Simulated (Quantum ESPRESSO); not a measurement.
# IrO2: valence-band photoemission, part 4 of 22

Wanted: projected DOS of IrO2, weighted into photoemission and X-ray emission spectra, at several levels of theory.

From the literature, measured:
- Band energy, d-band center of the valence band photoemission spectrum relative to the Fermi level: -2.78 eV (valence band photoemission, background-corrected; rutile Ir oxide reference; Centroid computed from the measured valence band spectrum; occupied states only, includes O 2p contribution, depends on background and integration range). “Sub-10-nm-sized Au@AuxIr1−x metal-core/alloy-shell nanoparticles as highly durable catalysts for acidic water splitting”, 2024, pmc:10914371.
- Spin–orbit splitting, Ir 4f core level splitting (4f5/2 - 4f7/2), approximate: 3 eV (XPS, monochromatic Al K-alpha; sintered polycrystalline pellet, fractured in vacuum; core-level 4f splitting from peak positions, not a valence band splitting). “Anomalies in the electronic structure of a 5d transition metal oxide, IrO2”, 2021, arxiv:2109.12330.

Quantum ESPRESSO 7.5; DFT, PBE, plane waves, ultrasoft GBRV pseudopotentials, scalar-relativistic (the session's first sound run).

So far. Step 2 (The base run: self-consistent run): The run ends at a pressure of 5.84 GPa, with forces up to 0.087 eV/Å.

## 4. Projected DOS and spectra (continued)

Window up to 12.0 eV. Shell moments, by row:

```tsv
element	shell	occupied states an atom	centre of occupied part (eV)	rms width of occupied part (eV)	centre up to the window's top (eV)	rms width up to the window's top (eV)
Ir	6p	0.9231	-13.31	7.202	2.149	11.48
Ir	5d	7.133	-4.635	4.325	-2.591	4.998
Ir	6s	0.4315	-11.14	6.948	4.279	10.11
O	2s	1.571	-18.98	3.083	-14.33	10.15
O	2p	4.652	-5.349	2.398	-3.406	4.675
```

The broadened DOS, unweighted empty DOS has structure finer than the step of the table below, so its rows give means over 0.5 eV, whole bins alone (the curve runs from -0.929 to 11.4 eV). Peaks (eV: height): 0.27: 2.54, 3.57: 2.98, 10.07: 8.85.

Broadened DOS, unweighted empty DOS against E, zero at the Fermi level; means over each step:

```tsv
E (eV)	broadened DOS, unweighted empty DOS (states/eV/cell)
-0.5	0.0873
0.0	1.49
0.5	2.00
1.0	0.945
1.5	1.44
2.0	1.92
2.5	2.11
3.0	2.22
3.5	2.86
4.0	2.59
4.5	1.76
5.0	0.602
5.5	0.324
6.0	0.235
6.5	0.333
7.0	0.409
7.5	0.593
8.0	0.817
8.5	1.39
9.0	1.86
9.5	3.19
10.0	7.67
10.5	3.51
11.0	2.33
```

Recipe: projected DOS times atomic cross section and asymmetry factor (unpolarised light, 54.7° from the beam), occupied states only, Fermi edge at 300 K, a Lorentzian width of 0.05 eV growing by 0.08 eV per eV of binding energy, and a resolution of 0.35 eV. Curves are cut 10 eV under the photon energy, above any shell that the free atom's threshold puts out of reach, or at the lower edge of the window: 11.2 eV at 21.2 eV, 22.9 eV at 60 eV, 22.9 eV at 400 eV, 22.9 eV at 1486.7 eV and 22.9 eV at 5414.7 eV. Matrix elements of the solid and inelastic losses aren't modelled, nor non-dipole terms, which matter above 3 keV.

How the area divides among the shells (%):

```tsv
shell	21.2 eV	60 eV	400 eV	1486.7 eV	5414.7 eV
Ir 5d	51.8	42.2	35.4	80.5	87.7
Ir 6s	0.0	0.0	0.5	0.7	1.6
O 2s	0.0	7.5	37.1	15.2	9.0
O 2p	47.9	50.1	26.7	3.1	0.5
```

At the Fermi level the DOS is 2.59 states/eV a cell, and on the broadened curves Ir 5d holds 55 % of the total there.

## 5. The base run: bands

The bands are solved at chosen points on the fixed potential.

Input file bands.in:

```
&control
  calculation = 'bands'
  prefix = 'pes'
  outdir = './tmp'
  pseudo_dir = './pp'
  verbosity = 'high'
/
&system
  ibrav = 0
  nat = 6
  ntyp = 3
  ecutwfc = 40.0
  ecutrho = 200.0
  occupations = 'smearing'
  nbnd = 44
  smearing = 'fd'
  degauss = 0.00147
  nspin = 2
  starting_magnetization(1) = 0.04
  starting_magnetization(2) = -0.04
/
&electrons
  conv_thr = 3.6e-08
  mixing_beta = 0.3
  electron_maxstep = 120
  diago_full_acc = .true.
/
ATOMIC_SPECIES
Ir 192.2170 ir_pbe_v1.2.uspp.F.UPF
Ir1 192.2170 ir_pbe_v1.2.uspp.F.UPF
O 15.9990 o_pbe_v1.2.uspp.F.UPF
CELL_PARAMETERS angstrom
 4.505100000 0.000000000 0.000000000
 0.000000000 4.505100000 0.000000000
 0.000000000 0.000000000 3.158600000
ATOMIC_POSITIONS crystal
Ir 0.500000000 0.500000000 0.500000000
Ir1 0.000000000 0.000000000 0.000000000
O 0.807700000 0.192300000 0.500000000
O 0.692300000 0.692300000 0.000000000
O 0.192300000 0.807700000 0.500000000
O 0.307700000 0.307700000 0.000000000
K_POINTS crystal
93
 0.00000000 0.00000000 0.00000000 1
 0.00000000 0.05000000 0.00000000 1
 0.00000000 0.10000000 0.00000000 1
 0.00000000 0.15000000 0.00000000 1
 0.00000000 0.20000000 0.00000000 1
 0.00000000 0.25000000 0.00000000 1
 ! [... 85 more points ...]
 0.50000000 0.50000000 0.45000000 1
 0.50000000 0.50000000 0.50000000 1
```

Started as:

```console
> OMP_NUM_THREADS=1 mpirun -n 4 pw.x -nk 4 -in bands.in > bands.out
```

The log of the run:

```text
[banner, memory and clock lines left out]
Program PWSCF v.7.5 starts

          URL

     Atomic positions and unit cell read from directory:
     ./tmp/pes.save/

     Message from routine setup:
     using ibrav=0 with symmetry is DISCOURAGED, use correct ibrav instead

     G-vector sticks info

     bravais-lattice index     =            0
     lattice parameter (alat)  =       8.5134  a.u.
     unit-cell volume          =     432.6135 (a.u.)^3
     number of atoms/cell      =            6
     number of atomic types    =            3
     number of electrons       =        54.00
     number of Kohn-Sham states=           44
     kinetic-energy cutoff     =      40.0000  Ry
     charge density cutoff     =     200.0000  Ry
     Exchange-correlation= SLA  PW   PBE  PBE
                           (   1   4   3   4   0   0   0)

     celldm(1)=   8.513405  celldm(2)=   0.000000  celldm(3)=   0.000000
     celldm(4)=   0.000000  celldm(5)=   0.000000  celldm(6)=   0.000000

     crystal axes: (cart. coord. in units of alat)
               a(1) = (   1.000000   0.000000   0.000000 )
               a(2) = (   0.000000   1.000000   0.000000 )
               a(3) = (   0.000000   0.000000   0.701117 )

     reciprocal axes: (cart. coord. in units 2 pi/alat)
               b(1) = (  1.000000  0.000000  0.000000 )
               b(2) = (  0.000000  1.000000  0.000000 )
               b(3) = (  0.000000  0.000000  1.426296 )

     PseudoPot. # 1 for Ir read from file:
     ./pp/ir_pbe_v1.2.uspp.F.UPF
     Pseudo is Ultrasoft + core correction, Zval = 15.0
     Generated by new atomic code, or converted to UPF format
     Using radial grid of  983 points,  7 beta functions with:
                l(1) =   0
                l(2) =   0
                l(3) =   1
                l(4) =   1
                l(5) =   1
                l(6) =   2
                l(7) =   2
     Q(r) pseudized with  8 coefficients,  rinner =    1.400   1.400   1.400
                                                       1.400   1.400

     PseudoPot. # 2 for Ir read from file:
     ./pp/ir_pbe_v1.2.uspp.F.UPF
     Pseudo is Ultrasoft + core correction, Zval = 15.0
     Generated by new atomic code, or converted to UPF format
     Using radial grid of  983 points,  7 beta functions with:
                l(1) =   0
                l(2) =   0
                l(3) =   1
                l(4) =   1
                l(5) =   1
                l(6) =   2
                l(7) =   2
     Q(r) pseudized with  8 coefficients,  rinner =    1.400   1.400   1.400
                                                       1.400   1.400

     PseudoPot. # 3 for O  read from file:
     ./pp/o_pbe_v1.2.uspp.F.UPF
     Pseudo is Ultrasoft + core correction, Zval =  6.0
     Generated by new atomic code, or converted to UPF format
     Using radial grid of  737 points,  5 beta functions with:
                l(1) =   0
                l(2) =   0
                l(3) =   1
                l(4) =   1
                l(5) =   2
     Q(r) pseudized with  8 coefficients,  rinner =    0.900   0.900   0.900
                                                       0.900   0.900

     atomic species   valence    mass     pseudopotential
     Ir               15.00   192.21700     Ir( 1.00)
     Ir1              15.00   192.21700     Ir( 1.00)
     O                 6.00    15.99900     O ( 1.00)

     Starting magnetic structure
     atomic species   magnetization
     Ir              0.040
     Ir1            -0.040
     O               0.000

      8 Sym. Ops., with inversion, found

                                    s                        frac. trans.

      isym =  1     identity

 cryst.   s( 1) = (     1          0          0      )
                  (     0          1          0      )
                  (     0          0          1      )

 cart.    s( 1) = (  1.0000000  0.0000000  0.0000000 )
                  (  0.0000000  1.0000000  0.0000000 )
                  (  0.0000000  0.0000000  1.0000000 )

      isym =  2     180 deg rotation - cart. axis [0,0,1]

 cryst.   s( 2) = (    -1          0          0      )
                  (     0         -1          0      )
                  (     0          0          1      )

 cart.    s( 2) = ( -1.0000000  0.0000000  0.0000000 )
                  (  0.0000000 -1.0000000  0.0000000 )
                  (  0.0000000  0.0000000  1.0000000 )

      isym =  3     180 deg rotation - cart. axis [1,1,0]

 cryst.   s( 3) = (     0          1          0      )
                  (     1          0          0      )
                  (     0          0         -1      )

 cart.    s( 3) = (  0.0000000  1.0000000  0.0000000 )
                  (  1.0000000  0.0000000  0.0000000 )
                  (  0.0000000  0.0000000 -1.0000000 )

      isym =  4     180 deg rotation - cart. axis [1,-1,0]

 cryst.   s( 4) = (     0         -1          0      )
                  (    -1          0          0      )
                  (     0          0         -1      )

 cart.    s( 4) = (  0.0000000 -1.0000000  0.0000000 )
                  ( -1.0000000  0.0000000  0.0000000 )
                  (  0.0000000  0.0000000 -1.0000000 )

      isym =  5     inversion

 cryst.   s( 5) = (    -1          0          0      )
[...]
cart.    s( 5) = ( -1.0000000  0.0000000  0.0000000 )
[...]
isym =  6     inv. 180 deg rotation - cart. axis [0,0,1]

 cryst.   s( 6) = (     1          0          0      )
[...]
cart.    s( 6) = (  1.0000000  0.0000000  0.0000000 )
[...]
isym =  7     inv. 180 deg rotation - cart. axis [1,1,0]

 cryst.   s( 7) = (     0         -1          0      )
                  (    -1          0          0      )
                  (     0          0          1      )

 cart.    s( 7) = (  0.0000000 -1.0000000  0.0000000 )
                  ( -1.0000000  0.0000000  0.0000000 )
                  (  0.0000000  0.0000000  1.0000000 )

      isym =  8     inv. 180 deg rotation - cart. axis [1,-1,0]

 cryst.   s( 8) = (     0          1          0      )
                  (     1          0          0      )
                  (     0          0          1      )

 cart.    s( 8) = (  0.0000000  1.0000000  0.0000000 )
                  (  1.0000000  0.0000000  0.0000000 )
                  (  0.0000000  0.0000000  1.0000000 )

   Cartesian axes

     site n.     atom                  positions (alat units)
         1        Ir     tau(   1) = (   0.5000000   0.5000000   0.3505583  )
         2        Ir1    tau(   2) = (   0.0000000   0.0000000   0.0000000  )
         3        O      tau(   3) = (   0.8077000   0.1923000   0.3505583  )
[...]
k(   89) = (   0.5000000   0.5000000   0.3000000), wk =   0.0107527
        k(   90) = (   0.5000000   0.5000000   0.3500000), wk =   0.0107527
        k(   91) = (   0.5000000   0.5000000   0.4000000), wk =   0.0107527
        k(   92) = (   0.5000000   0.5000000   0.4500000), wk =   0.0107527
        k(   93) = (   0.5000000   0.5000000   0.5000000), wk =   0.0107527

     Dense  grid:    20683 G-vectors     FFT dimensions: (  40,  40,  27)

     Smooth grid:    14741 G-vectors     FFT dimensions: (  36,  36,  25)

     Dynamical RAM for                 wfc:       1.24 MB

     Dynamical RAM for     wfc (w. buffer):       1.24 MB

     Dynamical RAM for           str. fact:       0.95 MB

     Dynamical RAM for           local pot:       0.00 MB

     Dynamical RAM for          nlocal pot:       2.65 MB

     Dynamical RAM for                qrad:       4.54 MB

     Dynamical RAM for          rho,v,vnew:       3.87 MB

     Dynamical RAM for           G-vectors:       1.30 MB

     Dynamical RAM for          h,s,v(r/c):       0.35 MB

     Dynamical RAM for          <psi|beta>:       0.06 MB

     Dynamical RAM for                 psi:       2.48 MB

     Dynamical RAM for                hpsi:       2.48 MB

     Dynamical RAM for                spsi:       2.48 MB

     Dynamical RAM for      wfcinit/wfcrot:       2.53 MB

     Dynamical RAM for           addusdens:      20.27 MB

     Check: negative core charge=   -0.000002
     Generating pointlists ...
     new r_m :   0.1795 (alat units)  1.5282 (a.u.) for type    1
     new r_m :   0.1795 (alat units)  1.5282 (a.u.) for type    2
     new r_m :   0.1795 (alat units)  1.5282 (a.u.) for type    3

     The potential is recalculated from file :
     ./tmp/pes.save/charge-density

     negative rho (up, down):  3.108E-01 3.108E-01
     Starting wfcs are   40 randomized atomic wfcs +    4 random wfcs

     Band Structure Calculation
     Davidson diagonalization with overlap

     Computing kpt #:     1  of    47 on this pool

     Computing kpt #:     2  of    47 on this pool

     Computing kpt #:     3  of    47 on this pool

     Computing kpt #:     4  of    47 on this pool

     Computing kpt #:     5  of    47 on this pool

     Computing kpt #:     6  of    47 on this pool

     Computing kpt #:     7  of    47 on this pool

     Computing kpt #:     8  of    47 on this pool

     Computing kpt #:     9  of    47 on this pool

     Computing kpt #:    10  of    47 on this pool

     Computing kpt #:    11  of    47 on this pool

     Computing kpt #:    12  of    47 on this pool

     Computing kpt #:    13  of    47 on this pool

     Computing kpt #:    14  of    47 on this pool

     Computing kpt #:    15  of    47 on this pool

     Computing kpt #:    16  of    47 on this pool

[...]
Computing kpt #:    40  of    47 on this pool

     Computing kpt #:    41  of    47 on this pool

     Computing kpt #:    42  of    47 on this pool

     Computing kpt #:    43  of    47 on this pool

     Computing kpt #:    44  of    47 on this pool

     Computing kpt #:    45  of    47 on this pool

     Computing kpt #:    46  of    47 on this pool

     Computing kpt #:    47  of    47 on this pool

     ethr =  6.67E-11,  avg # of iterations = 34.0

     End of band structure calculation

 ------ SPIN UP ------------

          k = 0.0000 0.0000 0.0000 (  1853 PWs)   bands (ev):

   -36.3200 -36.3200 -36.1930 -36.1766 -36.0648 -36.0647  -7.1331  -5.9308
    -4.8467  -4.8467   4.2268   4.4521   6.0825   6.0825   6.1505   8.8966
     9.1376   9.1377  10.4387  11.0886  11.0887  11.4327  11.6344  11.6345
    11.6806  11.7357  11.8388  14.8429  15.2786  18.1935  18.1936  18.3335
    19.7803  22.5602  22.5602  24.0605  24.0636  26.0138  27.1911  27.3734
    29.3553  29.4317  30.5409  30.7115

          k = 0.0000 0.0500 0.0000 (  1849 PWs)   bands (ev):

   -36.3200 -36.3199 -36.1929 -36.1767 -36.0648 -36.0647  -7.1231  -5.9289
    -4.8608  -4.8530   4.2528   4.4719   6.0847   6.0860   6.1676   8.8855
     9.0906   9.1056  10.3800  10.9731  11.0373  11.4755  11.6592  11.6920
    11.7181  11.7664  11.8896  14.8868  15.2587  18.1775  18.1818  18.3796
    19.7571  22.5623  22.5717  24.0605  24.0637  25.9931  27.1849  27.3576
    29.3794  29.3838  30.5708  30.7264

          k = 0.0000 0.1000 0.0000 (  1847 PWs)   bands (ev):

   -36.3199 -36.3198 -36.1926 -36.1770 -36.0650 -36.0649  -7.0931  -5.9237
    -4.9016  -4.8716   4.3295   4.5304   6.0912   6.0962   6.2186   8.8548
     8.9593   9.0090  10.2315  10.7219  10.9256  11.5724  11.6867  11.7309
    11.8369  11.9316  12.0025  15.0114  15.2029  18.1317  18.1476  18.5141
    19.6879  22.5648  22.6074  24.0604  24.0640  25.9313  27.1703  27.3173
    29.2377  29.4686  30.6600  30.7635

          k = 0.0000 0.1500 0.0000 (  1845 PWs)   bands (ev):

   -36.3197 -36.3196 -36.1921 -36.1775 -36.0652 -36.0651  -7.0438  -5.9170
[...]
29.0396  29.6081  30.8056  30.8104

          k = 0.0000 0.2000 0.0000 (  1849 PWs)   bands (ev):

[...]
28.8168  29.7991  30.8633  31.0042

          k = 0.0000 0.2500 0.0000 (  1847 PWs)   bands (ev):

[...]
28.5960  30.0370  30.9273  31.2517

          k = 0.0000 0.3000 0.0000 (  1851 PWs)   bands (ev):

[...]
28.4026  30.3150  31.0120  31.1459

          k = 0.0000 0.3500 0.0000 (  1841 PWs)   bands (ev):

[...]
28.2803  30.6233  30.6334  31.1278

          k = 0.0000 0.4000 0.0000 (  1835 PWs)   bands (ev):

[...]
28.3277  30.0726  30.9489  31.2836

          k = 0.0000 0.4500 0.0000 (  1828 PWs)   bands (ev):

[...]
28.6024  29.5241  31.2753  31.4866

          k = 0.0000 0.5000 0.0000 (  1826 PWs)   bands (ev):

[...]
29.0225  29.0225  31.5846  31.5846

          k = 0.0500 0.5000 0.0000 (  1826 PWs)   bands (ev):

[...]
28.9771  28.9771  31.6047  31.6047

          k = 0.1000 0.5000 0.0000 (  1828 PWs)   bands (ev):

[...]
28.8825  28.8825  31.6636  31.6636

          k = 0.1500 0.5000 0.0000 (  1834 PWs)   bands (ev):

[...]
28.8090  28.8090  31.7573  31.7573

          k = 0.2000 0.5000 0.0000 (  1834 PWs)   bands (ev):

[...]
28.7937  28.7937  31.8779  31.8779

          k = 0.2500 0.5000 0.0000 (  1826 PWs)   bands (ev):

[...]
28.8397  28.8397  32.0113  32.0113

[...]
28.2763  28.2764  30.1388  30.1389

          k = 0.2000 0.5000 0.7131 (  1860 PWs)   bands (ev):

[...]
28.0714  28.0715  30.6721  30.6722

          k = 0.2500 0.5000 0.7131 (  1864 PWs)   bands (ev):

[...]
27.8161  27.8161  31.1634  31.1635

          k = 0.3000 0.5000 0.7131 (  1848 PWs)   bands (ev):

[...]
27.5515  27.5515  31.4848  31.4849

          k = 0.3500 0.5000 0.7131 (  1848 PWs)   bands (ev):

[...]
27.3024  27.3024  31.6468  31.6469

          k = 0.4000 0.5000 0.7131 (  1840 PWs)   bands (ev):

[...]
27.0912  27.0912  31.7282  31.7282

          k = 0.4500 0.5000 0.7131 (  1832 PWs)   bands (ev):

[...]
26.9438  26.9438  31.7668  31.7668

          k = 0.5000 0.5000 0.7131 (  1848 PWs)   bands (ev):

[...]
8.3253   8.3253   9.6880   9.6881  10.7998  10.7999  12.2589  12.2589
    12.8225  12.8227  13.5476  13.5476  16.3220  16.3221  17.3162  17.3162
    23.3480  23.3480  23.8854  23.8854  24.1304  24.1304  25.7685  25.7685
    26.8897  26.8897  31.7781  31.7781

          k = 0.4500 0.4500 0.7131 (  1830 PWs)   bands (ev):

   -36.3129 -36.3115 -36.2955 -36.2940 -36.0505 -36.0505  -5.6397  -5.5789
    -5.5011  -5.4391   5.7634   5.8313   6.1088   6.2050   6.6218   6.8387
     8.3241   8.3254   9.6560   9.6971  10.7411  10.8169  12.2575  12.2629
    12.5911  12.8346  13.5344  13.7526  16.1157  16.3237  17.3238  17.5316
    23.3545  23.4291  23.8526  23.9279  24.1156  24.1502  25.7081  25.7761
[... further rows ...]
```

Run time: 45 s. Hardware: 4 MPI ranks of Arm Neoverse V2, shared host.

The electronic bands at the labelled points (eV, zero at the Fermi level; # counts the bands kept):

```tsv
point	up #15	up #16	up #17	up #18	down #15	down #16	down #17	down #18
Γ	-2.32	-2.27	-2.16	0.84	-2.32	-2.27	-2.16	0.84
halfway	-1.68	-1.60	-1.44	0.79	-1.68	-1.60	-1.44	0.79
X	-1.23	-1.23	-0.26	-0.26	-1.23	-1.23	-0.26	-0.26
halfway	-1.73	-1.73	0.03	0.03	-1.73	-1.73	0.03	0.03
M	-2.33	-2.33	0.24	0.24	-2.33	-2.33	0.24	0.24
halfway	-1.57	-1.21	-0.80	0.62	-1.57	-1.21	-0.80	0.62
Γ	-2.32	-2.27	-2.16	0.84	-2.32	-2.27	-2.16	0.84
halfway	-1.59	-0.66	-0.66	0.68	-1.59	-0.66	-0.66	0.68
Z	-0.66	-0.66	0.28	0.28	-0.66	-0.66	0.28	0.28
halfway	-1.43	-1.43	0.47	0.47	-1.43	-1.43	0.47	0.47
R	-1.72	-1.72	0.57	0.57	-1.72	-1.72	0.57	0.57
halfway	-1.72	-1.72	0.21	0.21	-1.72	-1.72	0.21	0.21
A	-1.18	-1.18	-0.45	-0.45	-1.18	-1.18	-0.45	-0.45
halfway	-1.73	-0.93	-0.35	0.72	-1.73	-0.93	-0.35	0.72
Z	-0.66	-0.66	0.28	0.28	-0.66	-0.66	0.28	0.28
jump to X	-1.23	-1.23	-0.26	-0.26	-1.23	-1.23	-0.26	-0.26
halfway	-0.98	-0.98	-0.02	-0.02	-0.98	-0.98	-0.02	-0.02
R	-1.72	-1.72	0.57	0.57	-1.72	-1.72	0.57	0.57
jump to M	-2.33	-2.33	0.24	0.24	-2.33	-2.33	0.24	0.24
halfway	-1.16	-1.16	-0.40	-0.40	-1.16	-1.16	-0.40	-0.40
A	-1.18	-1.18	-0.45	-0.45	-1.18	-1.18	-0.45	-0.45
```

Of the bands kept, 4 cross the Fermi level on this path, both spins counted.

(Part 4 of 22 ends here.)

[Logs are printed without paths, hosts, clocks, repeated set-up lines and the standing remarks that a program may print on its own settings, such as how far it seeks lower states.]

[Hosts, paths, dates, database ids (printed as entryN), source tags and the programs' standing remarks are cut or masked in the printed files.]

[Maps of the electrostatic potential energy from the unnamed code leave out the sawtooth potential of an applied field or a dipole correction, so their vacuum need not be flat; work functions include it.]

[Peak lists hold at most the 14 tallest peaks of each spectrum; further lines can be left out.]
